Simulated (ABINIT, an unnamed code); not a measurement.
# Excitons of NbAgO3 (Pm-3m): kernels and approximations, part 3 of 3

Aim: the absorption spectrum of NbAgO3 (Pm-3m) with electron-hole interaction, and what each part of the kernel does.

ABINIT 10.8.3.22 (patched build) and the unnamed code; LDA and many-body steps on it, plane waves. Known limits of the many-body steps: not at the basis limit; d shell near the gap, gap tends to lie low; no spin-orbit coupling; coarse k mesh; bindings not settled in the k mesh.

So far. Step 7 (Beyond Tamm-Dancoff): The lowest state lies at 2.480 eV, 0.266 eV under the direct gap. Step 9 (Dielectric constant by perturbation theory): The field response gives a mean ε∞ of 8.17, which the model screening below takes as its input.

### 11. Empty states on the mesh, 4×4×4 mesh, 42 bands

This step: DFT, LDA, plane waves, norm-conserving pseudopotentials.

The input, run.abi:

```
acell 3*1.0 Angstrom
rprim 
  4.023986000000 0.000000000000 0.000000000000
  0.000000000000 4.023986000000 0.000000000000
  0.000000000000 0.000000000000 4.023986000000
ntypat 3
znucl 41 47 8
natom 5
typat 1 2 3 3 3
xred 
  0.000000000000 0.000000000000 0.000000000000
  0.500000000000 0.500000000000 0.500000000000
  0.500000000000 0.000000000000 0.000000000000
  0.000000000000 0.500000000000 0.000000000000
  0.000000000000 0.000000000000 0.500000000000
pp_dirpath "pseudos"
pseudos "Nb.upf, Ag.upf, O.upf"
ecut 39
ngkpt 4 4 4
nshiftk 1
shiftk 0.11 0.21 0.31
kptopt 3
chksymbreak 0
iscf -2
irdden 1
istwfk *1
nband 42
nbdbuf 4
tolwfr 1e-09
nstep 60
prtvol 0
indata_prefix "in"
outdata_prefix "out"
tmpdata_prefix "tmp"
```

On the command line:

```sh
$ abinit run.abi > log
```

Numbers of over 12 decimals in the logs are rounded to 6 here.

What it wrote:

```text
.Version 10.8.3.22 of ABINIT. v10.8.2 released Aug 2026.

 Symmetries : space group Pm -3 m (#221); Bravais cP (primitive cubic)
[... echo of the input left out ...]
== DATASET  1 ==================================================================
-   mpi_nproc: 1, omp_nthreads: -1 (-1 if OMP is not activated)

--- !DatasetInfo
iteration_state: {dtset: 1, }
dimensions: {natom: 5, nkpt: 64, mband: 42, nsppol: 1, nspinor: 1, nspden: 1, mpw: 5142, }
cutoff_energies: {ecut:  39.0, pawecutdg:  -1.0, }
[...]
0.17670    0.27058    0.27298    0.27510    0.28163    0.40139    0.40867    0.61323
   0.62445    0.63302    0.68086    0.69262    0.73422    0.88235    0.89574    0.91343
   0.94478    0.96910
 prteigrs : prtvol=0 or 1, do not print more k-points.

== END DATASET(S) ==============================================================
================================================================================

 -outvars: echo values of variables after computation  --------
            nband          42
             nkpt          64
          spgroup         221
 [... the other variables as echoed above ...]

 Calculation completed.
```

This step gave:

| Property | Result |
| --- | --- |
| gap | 1.471 eV |
| k of the valence top | -0.4725, -0.4475, 0.0775 |
| k of the conduction bottom | 0.0275, 0.0525, -0.4225 |
| least direct gap | 1.676 eV |
| k points computed | 64 |
| lowest point of the top converged band, above the valence top | 14.77 eV |

On this mesh the gap is 1.471 eV.

### 12. Denser, shifted k mesh (4×4×4)

This step: Bethe-Salpeter equation on LDA with a scissors shift, plane waves, norm-conserving pseudopotentials.

run.abi: that of step 11 with these lines changed.

```diff
@@ -23,10 +23,23 @@
 chksymbreak 0
-iscf -2
+istwfk *1
+occopt 1
+irdwfk 1
+optdriver 99
+bs_calctype 1
+mbpt_sciss 1.232 eV
+bs_loband 12
+nband 31
+bs_exchange_term 1
+bs_coulomb_term 21
+bs_coupling 0
+bs_algorithm 2
+bs_freq_mesh 0 9 0.05 eV
+zcut 0.15 eV
+ecuteps 3
+ecutwfn 19.5
+inclvkb 2
+mdf_epsinf 8.17
 irdden 1
-istwfk *1
-nband 42
-nbdbuf 4
-tolwfr 1e-09
-nstep 60
-prtvol 0
+bs_haydock_niter 300
+bs_haydock_tol -0.02 0
 indata_prefix "in"
```

On the command line:

```sh
$ abinit run.abi > log
```

What it wrote:

```text
.Version 10.8.3.22 of ABINIT. v10.8.2 released Aug 2026.

 Symmetries : space group Pm -3 m (#221); Bravais cP (primitive cubic)
[... echo of the input left out ...]
== DATASET  1 ==================================================================
-   mpi_nproc: 1, omp_nthreads: -1 (-1 if OMP is not activated)

--- !DatasetInfo
iteration_state: {dtset: 1, }
dimensions: {natom: 5, nkpt: 64, mband: 31, nsppol: 1, nspinor: 1, nspden: 1, mpw: 1819, }
cutoff_energies: {ecut:  19.5, pawecutdg:  -1.0, }
[...]
0.0500   7.2165   0.0087   5.6950   0.0029   6.3682   0.0044
   0.1000   7.2208   0.0175   5.6964   0.0058   6.3703   0.0087
[...]
0.4000   7.3093   0.0739   5.7255   0.0236   6.4142   0.0357
   0.4500   7.3352   0.0844   5.7339   0.0267   6.4268   0.0405

== END DATASET(S) ==============================================================
================================================================================

 -outvars: echo values of variables after computation  --------
           etotal      0.0000000000E+00
            nband          31
             nkpt          64
          spgroup         221
 [... the other variables as echoed above ...]

 Calculation completed.
```

This step gave:

```yaml
direct_gap_of_the_transition_levels: 2.908 eV
transitions_in_the_window: 5376
coulomb_term_of_one_mesh_cell: 0.3110 eV
```

### 13. The runs together

| run | mesh | transitions | broadening (eV) | direct gap (eV) | lowest state (eV) | binding (eV) | mesh cell's term (eV) | tallest peak (eV) | height |
| --- | --- | --- | --- | --- | --- | --- | --- | --- | --- |
| excitons | 2×2×2 | 672 | 0.15 | 2.746 | 2.484 | 0.262 | 0.277 | 2.50 | 50.7 |
| triplet (no exchange term) | 2×2×2 | 448 | 0.15 | 2.746 | 2.452 | 0.293 | 0.277 | - | - |
| beyond Tamm-Dancoff | 2×2×2 | 448 | 0.15 | 2.746 | 2.480 | 0.266 | 0.277 | 2.50 | 48.6 |
| RPA with local fields (no direct term) | 2×2×2 | 672 | 0.15 | 2.746 | - | - | - | 2.75 | 36.1 |
| model screening | 2×2×2 | 672 | 0.15 | 2.746 | - | - | 0.622 | 2.25 | 43.9 |
| denser, shifted k mesh (4×4×4) | 4×4×4 | 5376 | 0.15 | 2.908 | - | - | 0.311 | 3.80 | 9.70 |

### 14. What came out

```yaml
excitons: lowest state 2.484 eV (not settled in the k mesh)
triplet_no_exchange_term: lowest state 2.452 eV (not settled in the k mesh)
beyond_tamm_dancoff: lowest state 2.480 eV (not settled in the k mesh)
rpa_with_local_fields_no_direct_term: tallest peak 2.8 eV
model_screening: tallest peak 2.2 eV
denser_shifted_k_mesh_4x4x4: tallest peak 3.8 eV
```

In words: On the 2×2×2 mesh the lowest exciton lies at 2.484 eV, 0.262 eV below the direct gap; one cell of the mesh carries a screened Coulomb term of 0.28 eV, so this binding is not shown settled. That state is dark or weak; the first strong one lies at 2.499 eV. Bindings below are those of the lowest state. The rigid shift leaves the direct gap −0.33 eV from the G0W0 value, so all exciton energies with it are off by about as much; bindings are little touched. Triplet (no exchange term), against «excitons (2×2×2)»: the lowest state moves by −0.032 eV (keys changed: nband, bs_exchange_term and bs_freq_mesh). Triplets are dark. Beyond Tamm-Dancoff, against «excitons (2×2×2)»: the lowest state stays within 0.01 eV (keys changed: nband, bs_coupling and bs_freq_mesh). RPA with local fields (no direct term), against «excitons (2×2×2)»: the tallest peak goes from 2.50 eV to 2.75 eV (keys changed: bs_coulomb_term, bs_algorithm, bs_haydock_niter and bs_haydock_tol). Model screening, against «excitons (2×2×2)»: the tallest peak goes from 2.50 eV to 2.25 eV (keys changed: bs_coulomb_term, bs_algorithm, irdscr, mdf_epsinf, irdden, bs_haydock_niter and bs_haydock_tol). Denser, shifted k mesh (4×4×4), against «model screening (2×2×2)»: the tallest peak goes from 2.25 eV to 3.80 eV (keys changed: ngkpt, shiftk, kptopt and ecuteps). For «beyond Tamm-Dancoff» the program prints the energy to 0.01 eV alone, so further digits and smaller shifts mean nothing. A rigid shift treats all transitions alike. In the G0W0 table the openings from the upper filled bands to the empty bands at the same k run from +1.13 to +1.87 eV (median +1.34), where the shift is +1.23 eV, so peaks stand off by such differences. Lines within a few meV of each other can be one level split by numerical noise, or distinct levels. Screening is static and electronic alone, and only transitions inside the band window count. The 2×2×2 mesh is coarse for this cell, which bears on the long-range parts of exchange and screening. A d shell, filled or nearly so, lies near the gap. One-shot GW converges very slowly in bands there, not always from below, and on a semilocal start the gap tends to come out low; starts rich in exact exchange can overshoot instead. The many-body steps are scalar-relativistic: spin-orbit coupling is not in them.

[Paths, hosts, dates, memory and timing lines, banners, echoed tables and standing remarks are left out of the program output.]

[Logs are printed without paths, hosts, clocks, repeated set-up lines and the standing remarks that a program may print on its own settings, such as how far it seeks lower states.]

[Runs of the session that timed out or met a known fault of the program may be left out.]

[Hosts, paths, dates, database ids (printed as entryN), source tags and the programs' standing remarks are cut or masked in the printed files.]

[G0W0 gaps are taken among the corrected bands and points alone; a level outside them can change the order at an edge.]

[Where the unnamed code stands beside ABINIT at settings called matched, ABINIT's density can come from a denser mesh and the files from another edition; pairs whose starting gaps differed by over 0.03 eV were left out, so agreement reads better than it is.]
